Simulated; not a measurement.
## Strain and the band edges of TiO2

Wanted: volume and shear deformation potentials of TiO2, with elastic constants from the same runs. The cell was relaxed beforehand at this level; its volume lies 64.0 % under that of the starting entry.

Calculated with an electronic-structure code; DFT PBEsol, scalar-relativistic, plane waves, PAW; PAW set soft_1.

### 1. Set-up

The structure is orthorhombic, space group Pmm2 (No. 25). Conventional cell: a = 3.136 Å, b = 5.680 Å, c = 3.823 Å, α = 90.00°, β = 90.00°, γ = 90.00°. Ti has 6 O at 1.69 to 2.13 Å nearest. Nearest to Ti lie 4 O at 1.80 to 1.83 Å. O has 3 Ti at 1.83 to 2.05 Å nearest. Nearest to O lie 2 Ti at 1.80 Å. Nearest to O lie 2 Ti at 1.69 to 2.13 Å. Farther neighbours and most contacts between anions are not listed.

### 2. Tight relaxation

The runs that follow take small differences, which need a base closer to rest than an ordinary relaxation gives.

The input, input.yaml:

```yaml
crystal:
  lattice:
    - [3.1359624239, -5.6795179336, 0.0]
    - [3.1359624239, 5.6795179336, 0.0]
    - [0.0, 0.0, 3.8231175545]
  atoms:
    - { symbol: Ti, position: [0.7499980055, 0.2500019945, 1.2098413416] }
    - { symbol: Ti, position: [0.2499998747, 0.2499998747, 0.890325268] }
    - { symbol: Ti, position: [0.2500019945, 0.7499980055, 1.2098413416] }
    - { symbol: Ti, position: [0.7500001253, 0.7500001253, 0.890325268] }
    - { symbol: O, position: [0.6153435928, 0.8846491866, 0.1545480951] }
    - { symbol: O, position: [0.0, 0.0, 0.6573091557] }
    - { symbol: O, position: [0.7500066934, 0.2499933066, 0.6526797965] }
    - { symbol: O, position: [0.3846564072, 0.1153508134, 0.1545480951] }
    - { symbol: O, position: [0.2499933066, 0.7500066934, 0.6526797965] }
    - { symbol: O, position: [0.8846491866, 0.6153435928, 0.1545480951] }
    - { symbol: O, position: [0.1153508134, 0.3846564072, 0.1545480951] }
    - { symbol: O, position: [0.5, 0.5, 0.6573076516] }
kpoints:
  mp_grid: { grid: [4, 4, 6] }
hamiltonian:
  xc: pbesol
  pseudopotentials: { kind: paw, paw: { folder: soft_1 }, xc_functional: pbe }
scf:
  occupations: { method: fixed }
output:
  forces: true
  stress: true
  eigenvalues: true
  write_density: true
  write_potential: true
  elf: true
  volumetric_format: npy
basis:
  ecutwfc: 600.0
relax:
  adjacent_minimum: "off"
  f_tol: 0.001
  max_steps: 60
  cell: { stress_tol: 0.01 }
```

On the command line:

```
$ dft run input.yaml --threads 4 --pin off --max-ram 16384MiB --backend cpu --events-out ev --progress --plain --runs-dir out
```

Numbers of over 12 decimals in the logs are rounded to 6 here.

Output:

```text
[...]
- { symbol: Ti, position: [0.75, 0.75, 0.890327] }
    - { symbol: O, position: [0.615342, 0.884658, 0.154535] }
    - { symbol: O, position: [0, 0, 0.657320] }
    - { symbol: O, position: [0.75, 0.25, 0.652682] }
    - { symbol: O, position: [0.384658, 0.115342, 0.154535] }
    - { symbol: O, position: [0.25, 0.75, 0.652682] }
    - { symbol: O, position: [0.884658, 0.615342, 0.154535] }
    - { symbol: O, position: [0.115342, 0.384658, 0.154535] }
    - { symbol: O, position: [0.5, 0.5, 0.657320] }
[key lines of the parts left out:]
SCF converged after 7 iterations
Free energy (F): -14397.155452 eV
Fermi energy:    7.509220 eV
P = ⅓ Tr σ = 0.0001 GPa (0.001 kbar)
```

The job ended after 35 s (4 threads of Arm Neoverse V1, shared host; peak memory 0.76 GiB).

Little changed from the start: no atom moved by 0.005 Å and no cell edge by 0.1 %.

Numbers from this step:

| Property | Result |
| --- | --- |
| free energy | -14397.1555 eV |
| pressure | 1.26e-4 GPa |
| energy per atom | -1199.7630 eV |
| volume per atom | 11.35 Å³/atom |
| VBM k | 0, 0, -0.5 |
| CBM k | -0.5, -0.5, -0.5 |
| gap on the ground-state mesh | 2.395 eV |
| direct gap on the ground-state mesh | 2.679 eV |

### 3. Curvature at the band edges

The curvature is taken from levels at small steps around each extremum, in 13 directions and at two step lengths.

The input, input.yaml:

```yaml
crystal:
  lattice:
    - [3.1359913495, -5.6793721137, 0.0]
    - [3.1359913495, 5.6793721137, 0.0]
    - [0.0, 0.0, 3.8232371774]
  atoms:
    - { symbol: Ti, position: [0.75, 0.25, 1.2098512036] }
    - { symbol: Ti, position: [0.25, 0.25, 0.8903271109] }
    - { symbol: Ti, position: [0.25, 0.75, 1.2098512036] }
    - { symbol: Ti, position: [0.75, 0.75, 0.8903271109] }
    - { symbol: O, position: [0.6153417894, 0.8846582106, 0.1545354532] }
    - { symbol: O, position: [0.0, 0.0, 0.6573198688] }
    - { symbol: O, position: [0.75, 0.25, 0.6526819102] }
    - { symbol: O, position: [0.3846582106, 0.1153417894, 0.1545354532] }
    - { symbol: O, position: [0.25, 0.75, 0.6526819102] }
    - { symbol: O, position: [0.8846582106, 0.6153417894, 0.1545354532] }
    - { symbol: O, position: [0.1153417894, 0.3846582106, 0.1545354532] }
    - { symbol: O, position: [0.5, 0.5, 0.6573198688] }
kpoints:
  mp_grid: { grid: [4, 4, 6] }
hamiltonian:
  xc: pbesol
  pseudopotentials: { kind: paw, paw: { folder: soft_1 }, xc_functional: pbe }
scf:
  occupations: { method: gaussian, width: 0.01 }
  n_extra_bands: 18
output:
  eigenvalues: true
  eigenstates:
    kpoints:
      - [-0.5, -0.5, -0.5]
      - [-0.496007132, -0.496007132, -0.5]
      - [-0.507231201, -0.492768799, -0.5]
      - [-0.5, -0.5, -0.495132103]
      - [-0.502289847, -0.492063384, -0.5]
      - [-0.492063384, -0.502289847, -0.5]
      - [-0.497176616, -0.497176616, -0.496557877]
      - [-0.497176616, -0.497176616, -0.503442123]
      [... 257 more points cut here ...]
basis:
  ecutwfc: 600.0
checkpoint:
  read: start.run
  write: ck
  compress: false
  write_wavefunctions: false
  write_every: 100000
```

Output:

```text
Warning: checkpoint.read: basis.xc_grid differs: saved 2, current 1 (points along each axis for each point of the dense box; where the key is left out runs that use forces, runs that use the stress, dielectric runs by a finite field, finite-displacement phonons, runs of phonons.displacement_patterns under a GGA or a meta-GGA, phonons by method: dfpt, dielectric runs by the response, runs on support functions, runs on [...]
[...]
--- Band table (eV; the first three rows and the last of 28) ---
  k-point 0: bands = [... 44 lower, 6.7979, 6.8714, 7.1412, 7.1840, 10.0207, 10.3576, 10.4449, 10.7403, ... 14 higher]
  k-point 1: bands = [... 44 lower, 6.5210, 6.7523, 6.9590, 7.2313, 10.0513, 10.3441, 10.6190, 10.7148, ... 14 higher]
  k-point 2: bands = [... 44 lower, 6.5624, 6.6183, 7.2816, 7.4189, 10.1367, 10.3165, 10.6930, 10.7865, ... 14 higher]
  k-point 27: bands = [... 44 lower, 6.4214, 6.5378, 6.7311, 6.9404, 9.9042, 10.6479, 10.6740, 10.8601, ... 14 higher]
[key lines of the parts left out:]
SCF converged after 2 iterations
Free energy (F): -14397.155542 eV
Fermi energy:    8.706704 eV
```

Elapsed: 1.8 min, on 4 threads; peak memory 2 GiB; 7.3 min of CPU time.

This step gave:

| Quantity | Value |
| --- | --- |
| gap | 2.395 eV |
| least direct gap at the extrema | 2.679 eV |

Principal masses from central differences at 0.008 and 0.03 1/Å; none where several bands meet, where no mass tensor could be fitted or where the gap at the point is too small for a parabola. Band extrema:

```csv
band,point,k1,k2,k3,valleys in the zone,degeneracy,E - E_VBM (eV),direct gap there (eV),m1 (m_e),m2 (m_e),m3 (m_e),DOS mass of one valley (m_e),conductivity mass (m_e),non-parabolicity (1/eV)
conduction,U,-0.5,-0.5,-0.5,1,1,2.395,2.964,1.67,2.79,5.17,2.89,2.61,-
conduction,Γ,0,0,0,1,1,2.511,2.837,1.69,2.89,11.7,3.85,2.94,-
conduction,"(0.2,-0.52,0)",0.1997,0.4757,0,4,1,2.533,2.905,1.79,7.6,8.63,4.9,3.73,-
valence,Z,0,0,-0.5,1,1,0,2.679,0.982,2.12,2.97,1.84,1.64,-
valence,"(-0.56,0.44,0)",0.4351,0.435,0,2,1,-0.2989,2.846,0.506,2.39,2.72,1.49,1.09,-
```

The refined gap is 2.395 eV, within a few meV of the value on the ground-state mesh.

### 4. Strained cell: uniform, +0.5 %

Uniform scaling of the cell gives the volume potentials and the stiffness against it.

The cell differs from the one that the last finished run ended in (a 6.488 → 6.520 Å, b 6.488 → 6.520 Å, c 3.823 → 3.842 Å).

The input, input.yaml:

```yaml
crystal:
  lattice:
    - [3.1516713062, -5.7077689742, 0.0]
    - [3.1516713062, 5.7077689742, 0.0]
    - [0.0, 0.0, 3.8423533633]
  atoms:
    - { symbol: Ti, position: [0.75, 0.25, 1.2098512036] }
    - { symbol: Ti, position: [0.25, 0.25, 0.8903271109] }
    - { symbol: Ti, position: [0.25, 0.75, 1.2098512036] }
    - { symbol: Ti, position: [0.75, 0.75, 0.8903271109] }
    - { symbol: O, position: [0.6153417894, 0.8846582106, 0.1545354532] }
    - { symbol: O, position: [0.0, 0.0, 0.6573198688] }
    - { symbol: O, position: [0.75, 0.25, 0.6526819102] }
    - { symbol: O, position: [0.3846582106, 0.1153417894, 0.1545354532] }
    - { symbol: O, position: [0.25, 0.75, 0.6526819102] }
    - { symbol: O, position: [0.8846582106, 0.6153417894, 0.1545354532] }
    - { symbol: O, position: [0.1153417894, 0.3846582106, 0.1545354532] }
    - { symbol: O, position: [0.5, 0.5, 0.6573198688] }
kpoints:
  mp_grid: { grid: [4, 4, 6] }
hamiltonian:
  xc: pbesol
  pseudopotentials: { kind: paw, paw: { folder: soft_1 }, xc_functional: pbe }
scf:
  occupations: { method: gaussian, width: 0.01 }
  n_extra_bands: 11
output:
  forces: true
  stress: true
  eigenvalues: true
  eigenstates:
    kpoints:
      - [0.5, 0.5, 0.5]
      - [0.0, 0.0, 0.0]
      - [-0.199741473, -0.475741184, 0.0]
      - [-0.475741184, -0.199741473, 0.0]
      - [0.0, 0.0, 0.5]
  write_potential: true
  volumetric_format: npy
basis:
  ecutwfc: 600.0
relax:
  adjacent_minimum: "off"
  f_tol: 0.002
  max_steps: 30
```

Output:

```text
[...]
- { symbol: O, position: [0.615017, 0.884983, 0.152815] }
    - { symbol: O, position: [-1.969743513105151e-19, -1.9618288461443059e-19, 0.663129] }
    - { symbol: O, position: [0.75, 0.250000, 0.648605] }
    - { symbol: O, position: [0.384983, 0.115017, 0.152815] }
    - { symbol: O, position: [0.250000, 0.75, 0.648605] }
    - { symbol: O, position: [0.884983, 0.615017, 0.152815] }
    - { symbol: O, position: [0.115017, 0.384983, 0.152815] }
    - { symbol: O, position: [0.500000, 0.500000, 0.663129] }
[key lines of the parts left out:]
SCF converged after 5 iterations
Free energy (F): -14397.144950 eV
Fermi energy:    8.488716 eV
P = ⅓ Tr σ = -1.6149 GPa (-16.149 kbar)
```

The job ended after 64 s (4 threads; peak memory 0.76 GiB).

Step by step:

```csv
step,energy less that of the first step (eV),largest force component (eV/Å)
1,0.0000,0.2480
2,-0.0071,0.1736
3,-0.0089,0.0741
4,-0.0091,0.0142
5,-0.0091,0.0050
6,-0.0091,0.0001
```

The run keeps the 8 symmetry operations that it works with, so distortions that break them were not tested.

The atoms that moved most (Å):

```csv
atom,dx,dy,dz,length
O6,0.000,0.000,0.022,0.022
O12,0.000,0.000,0.022,0.022
O9,0.000,0.000,-0.016,0.016
O7,0.000,0.000,-0.016,0.016
Ti2,0.000,0.000,0.011,0.011
Ti4,0.000,0.000,0.011,0.011
O8,0.000,-0.004,-0.007,0.008
O11,0.000,0.004,-0.007,0.008
```

Final coordinates:

```xyz
12
Lattice="3.1517 -5.7078 0.0000 3.1517 5.7078 0.0000 0.0000 0.0000 3.8424" Properties=species:S:1:pos:R:3 pbc="T T T"
Ti    3.1517   -2.8539    4.6444
Ti    1.5758    0.0000    3.4318
Ti    3.1517    2.8539    4.6444
Ti    4.7275    0.0000    3.4318
O     4.7275    1.5409    0.5872
O     0.0000    0.0000    2.5480
O     3.1517   -2.8539    2.4922
O     1.5758   -1.5409    0.5872
O     3.1517    2.8539    2.4922
O     4.7275   -1.5409    0.5872
O     1.5758    1.5409    0.5872
O     3.1517    0.0000    2.5480
```

From the run's Fermi level; bands 1 to 48 are filled. Levels at the listed points:

```csv
k1,k2,k3,band 46 (eV),band 47 (eV),band 48 (eV),band 49 (eV),band 50 (eV),band 51 (eV)
0.5,0.5,0.5,-2.151,-1.966,-1.772,1.2,1.928,1.943
0,0,0,-1.864,-1.573,-1.557,1.334,1.639,1.721
-0.1997,-0.4757,0,-1.897,-1.759,-1.585,1.334,1.596,1.747
-0.4757,-0.1997,0,-1.897,-1.759,-1.585,1.334,1.596,1.747
0,0,0.5,-2.062,-1.256,-1.2,1.486,1.587,1.962
```

The pressure is -1.61 GPa.

From the first step to the last the energy fell by 0.009 eV, and the largest move was 0.022 Å (O6 and 1 other atom alike).

### 5. Strained cell: uniform, -0.5 %

The same strain reversed: the difference of the two runs gives the linear term.

The cell differs from the one that the last finished run ended in (a 6.520 → 6.455 Å, b 6.520 → 6.455 Å, c 3.842 → 3.804 Å).

input.yaml: that of step 4 with these lines changed.

```diff
@@ -2,5 +2,5 @@
   lattice:
-    - [3.1516713062, -5.7077689742, 0.0]
-    - [3.1516713062, 5.7077689742, 0.0]
-    - [0.0, 0.0, 3.8423533633]
+    - [3.1203113927, -5.6509752531, 0.0]
+    - [3.1203113927, 5.6509752531, 0.0]
+    - [0.0, 0.0, 3.8041209915]
   atoms:
```

Output:

```text
[...]
Crystal: 12 atoms, lattice volume = 134.155 Å³
Basis set: ecut = 600 eV, 4457 PW (Γ), exchange–correlation on 108×108×64 points (8 copies of the dense FFT grid, shifted against one another)
Bands: 59, of which v1, the nominal top of the filled ones, is band 48 counted from 1 (47 counted from 0)
Symmetry: 8 space group operations
[...]
- { symbol: O, position: [0.615673, 0.884327, 0.156268] }
    - { symbol: O, position: [0, 0, 0.651571] }
    - { symbol: O, position: [0.75, 0.25, 0.656699] }
    - { symbol: O, position: [0.384327, 0.115673, 0.156268] }
    - { symbol: O, position: [0.25, 0.75, 0.656699] }
    - { symbol: O, position: [0.884327, 0.615673, 0.156268] }
    - { symbol: O, position: [0.115673, 0.384327, 0.156268] }
    - { symbol: O, position: [0.5, 0.5, 0.651571] }
[key lines of the parts left out:]
SCF converged after 6 iterations
Free energy (F): -14397.144448 eV
Fermi energy:    8.928805 eV
P = ⅓ Tr σ = 1.7629 GPa (17.629 kbar)
```

Elapsed: 63 s, on 4 threads; peak memory 0.75 GiB.

The steps of the relaxation:

```csv
step,energy less that of the first step (eV),largest force component (eV/Å)
1,0.0000,0.2563
2,-0.0072,0.1728
3,-0.0090,0.0751
4,-0.0092,0.0190
5,-0.0093,0.0050
6,-0.0093,0.0002
```

The run keeps the 8 symmetry operations that it works with, so distortions that break them were not tested.

The atoms that moved most (Å):

```csv
atom,dx,dy,dz,length
O6,0.000,0.000,-0.022,0.022
O12,0.000,0.000,-0.022,0.022
O9,0.000,0.000,0.015,0.015
O7,0.000,0.000,0.015,0.015
Ti2,0.000,0.000,-0.011,0.011
Ti4,0.000,0.000,-0.011,0.011
O5,0.000,-0.004,0.007,0.008
O10,0.000,0.004,0.007,0.008
```

The relaxed structure:

```xyz
12
Lattice="3.1203 -5.6510 0.0000 3.1203 5.6510 0.0000 0.0000 0.0000 3.8041" Properties=species:S:1:pos:R:3 pbc="T T T"
Ti    3.1203   -2.8255    4.6065
Ti    1.5602    0.0000    3.3762
Ti    3.1203    2.8255    4.6065
Ti    4.6805    0.0000    3.3762
O     4.6805    1.5182    0.5945
O     0.0000    0.0000    2.4787
O     3.1203   -2.8255    2.4982
O     1.5602   -1.5182    0.5945
O     3.1203    2.8255    2.4982
O     4.6805   -1.5182    0.5945
O     1.5602    1.5182    0.5945
O     3.1203    0.0000    2.4787
```

From the run's Fermi level; bands 1 to 48 are filled. Levels at the listed points:

```csv
k1,k2,k3,band 46 (eV),band 47 (eV),band 48 (eV),band 49 (eV),band 50 (eV),band 51 (eV)
0.5,0.5,0.5,-2.186,-1.986,-1.76,1.196,1.955,1.993
0,0,0,-1.806,-1.556,-1.49,1.293,1.663,1.754
-0.1997,-0.4757,0,-1.842,-1.726,-1.553,1.338,1.577,1.759
-0.4757,-0.1997,0,-1.842,-1.726,-1.553,1.338,1.577,1.759
0,0,0.5,-2.054,-1.265,-1.196,1.478,1.605,2.012
```

The pressure is 1.76 GPa.

From the first step to the last the energy fell by 0.009 eV, and the largest move was 0.022 Å (O6 and 1 other atom alike).

### 6. Strained cell: along x, +0.5 %

A stretch along x gives the potentials and stresses for that axis.

The cell differs from the one that the last finished run ended in (a 6.455 → 6.495 Å, b 6.455 → 6.495 Å, c 3.804 → 3.823 Å, γ 122.2 → 121.9°).

input.yaml: that of step 5 with these lines changed.

```diff
@@ -2,5 +2,5 @@
   lattice:
-    - [3.1203113927, -5.6509752531, 0.0]
-    - [3.1203113927, 5.6509752531, 0.0]
-    - [0.0, 0.0, 3.8041209915]
+    - [3.1516713062, -5.6793721137, 0.0]
+    - [3.1516713062, 5.6793721137, 0.0]
+    - [0.0, 0.0, 3.8232371774]
   atoms:
```

Output:

```text
[...]
Crystal: 12 atoms, lattice volume = 136.868 Å³
Basis set: ecut = 600 eV, 4553 PW (Γ), exchange–correlation on 108×108×64 points (8 copies of the dense FFT grid, shifted against one another)
Bands: 59, of which v1, the nominal top of the filled ones, is band 48 counted from 1 (47 counted from 0)
Symmetry: 8 space group operations
[...]
- { symbol: O, position: [0.615226, 0.884774, 0.154260] }
    - { symbol: O, position: [0, 0, 0.659681] }
    - { symbol: O, position: [0.750000, 0.250000, 0.651804] }
    - { symbol: O, position: [0.384774, 0.115226, 0.154260] }
    - { symbol: O, position: [0.250000, 0.750000, 0.651804] }
    - { symbol: O, position: [0.884774, 0.615226, 0.154260] }
    - { symbol: O, position: [0.115226, 0.384774, 0.154260] }
    - { symbol: O, position: [0.500000, 0.500000, 0.659681] }
[key lines of the parts left out:]
SCF converged after 5 iterations
Free energy (F): -14397.152473 eV
Fermi energy:    8.632058 eV
P = ⅓ Tr σ = -0.7028 GPa (-7.028 kbar)
```

Run time: 53 s. Hardware: 4 threads; peak memory 0.75 GiB.

Relaxation path:

```csv
step,energy less that of the first step (eV),largest force component (eV/Å)
1,0.0000,0.1462
2,-0.0012,0.0742
3,-0.0015,0.0037
4,-0.0015,0.0039
5,-0.0015,0.0014
```

Forces are held to the 8 operations that the run works with; a distortion that breaks them can't arise in this run.

Final coordinates:

```
Ti O
1.0
     3.15167   -5.67937    0.00000
     3.15167    5.67937    0.00000
     0.00000    0.00000    3.82324
Ti O
4 8
Direct
  0.75000 0.25000 0.20905
  0.25000 0.25000 0.89019
  0.25000 0.75000 0.20905
  0.75000 0.75000 0.89019
  0.61523 0.88477 0.15426
  0.00000 0.00000 0.65968
  0.75000 0.25000 0.65180
  0.38477 0.11523 0.15426
  0.25000 0.75000 0.65180
  0.88477 0.61523 0.15426
  0.11523 0.38477 0.15426
  0.50000 0.50000 0.65968
```

From the run's Fermi level; bands 1 to 48 are filled. Levels at the listed points:

```csv
k1,k2,k3,band 46 (eV),band 47 (eV),band 48 (eV),band 49 (eV),band 50 (eV),band 51 (eV)
0.5,0.5,0.5,-2.154,-1.971,-1.776,1.204,1.951,1.96
0,0,0,-1.845,-1.557,-1.545,1.319,1.649,1.726
-0.1997,-0.4757,0,-1.881,-1.745,-1.577,1.337,1.596,1.735
-0.4757,-0.1997,0,-1.881,-1.745,-1.577,1.337,1.596,1.735
0,0,0.5,-2.036,-1.255,-1.204,1.49,1.593,1.979
```

### 7. Strained cell: along x, -0.5 %

The opposite sign, so that central differences cancel the even orders.

The cell differs from the one that the last finished run ended in (a 6.495 → 6.480 Å, b 6.495 → 6.480 Å, γ 121.9 → 122.4°).

input.yaml: that of step 6 with these lines changed.

```diff
@@ -2,4 +2,4 @@
   lattice:
-    - [3.1516713062, -5.6793721137, 0.0]
-    - [3.1516713062, 5.6793721137, 0.0]
+    - [3.1203113927, -5.6793721137, 0.0]
+    - [3.1203113927, 5.6793721137, 0.0]
     - [0.0, 0.0, 3.8232371774]
```

Output:

```text
[...]
Crystal: 12 atoms, lattice volume = 135.506 Å³
Basis set: ecut = 600 eV, 4501 PW (Γ), exchange–correlation on 108×108×64 points (8 copies of the dense FFT grid, shifted against one another)
Bands: 59, of which v1, the nominal top of the filled ones, is band 48 counted from 1 (47 counted from 0)
Symmetry: 8 space group operations
[...]
- { symbol: O, position: [-2.4207442996984763e-19, -2.3571103773340567e-19, 0.654978] }
    - { symbol: O, position: [0.750000, 0.25, 0.653547] }
    - { symbol: O, position: [0.384542, 0.115458, 0.154802] }
    - { symbol: O, position: [0.25, 0.750000, 0.653547] }
    - { symbol: O, position: [0.884542, 0.615458, 0.154802] }
    - { symbol: O, position: [0.115458, 0.384542, 0.154802] }
    - { symbol: O, position: [0.500000, 0.500000, 0.654978] }
[key lines of the parts left out:]
SCF converged after 5 iterations
Free energy (F): -14397.152466 eV
Fermi energy:    8.781691 eV
P = ⅓ Tr σ = 0.7245 GPa (7.245 kbar)
```

It took 53 s on 4 threads; peak memory 0.75 GiB; 3.4 min of CPU time.

Relaxation path:

```csv
step,energy less that of the first step (eV),largest force component (eV/Å)
1,0.0000,0.1532
2,-0.0013,0.0781
3,-0.0016,0.0036
4,-0.0016,0.0038
5,-0.0016,0.0017
```

The run keeps the 8 symmetry operations that it works with, so distortions that break them were not tested.

The relaxed structure:

```xyz
12
Lattice="3.1203 -5.6794 0.0000 3.1203 5.6794 0.0000 0.0000 0.0000 3.8232" Properties=species:S:1:pos:R:3 pbc="T T T"
Ti    3.1203   -2.8397    4.6286
Ti    1.5602    0.0000    3.4044
Ti    3.1203    2.8397    4.6286
Ti    4.6805    0.0000    3.4044
O     4.6805    1.5282    0.5918
O     0.0000    0.0000    2.5041
O     3.1203   -2.8397    2.4987
O     1.5602   -1.5282    0.5918
O     3.1203    2.8397    2.4987
O     4.6805   -1.5282    0.5918
O     1.5602    1.5282    0.5918
O     3.1203    0.0000    2.5041
```

From the run's Fermi level; bands 1 to 48 are filled. Levels at the listed points:

```csv
k1,k2,k3,band 46 (eV),band 47 (eV),band 48 (eV),band 49 (eV),band 50 (eV),band 51 (eV)
0.5,0.5,0.5,-2.183,-1.981,-1.756,1.191,1.931,1.977
0,0,0,-1.825,-1.574,-1.5,1.309,1.653,1.751
-0.1997,-0.4757,0,-1.857,-1.741,-1.562,1.335,1.576,1.77
-0.4757,-0.1997,0,-1.857,-1.741,-1.562,1.335,1.576,1.77
0,0,0.5,-2.08,-1.265,-1.191,1.473,1.599,1.996
```

From the first step to the last the energy fell by 0.002 eV, and the largest move was 0.009 Å (O6 and 1 other atom alike).

(Part 1 of 2 ends here.)

[Launcher and loader lines and one remark on files are left out of these logs.]

[Logs are printed without paths, hosts, clocks, repeated set-up lines and the standing remarks that a program may print on its own settings, such as how far it seeks lower states.]

[Hosts, paths, dates, database ids (printed as entryN), source tags and the programs' standing remarks are cut or masked in the printed files.]
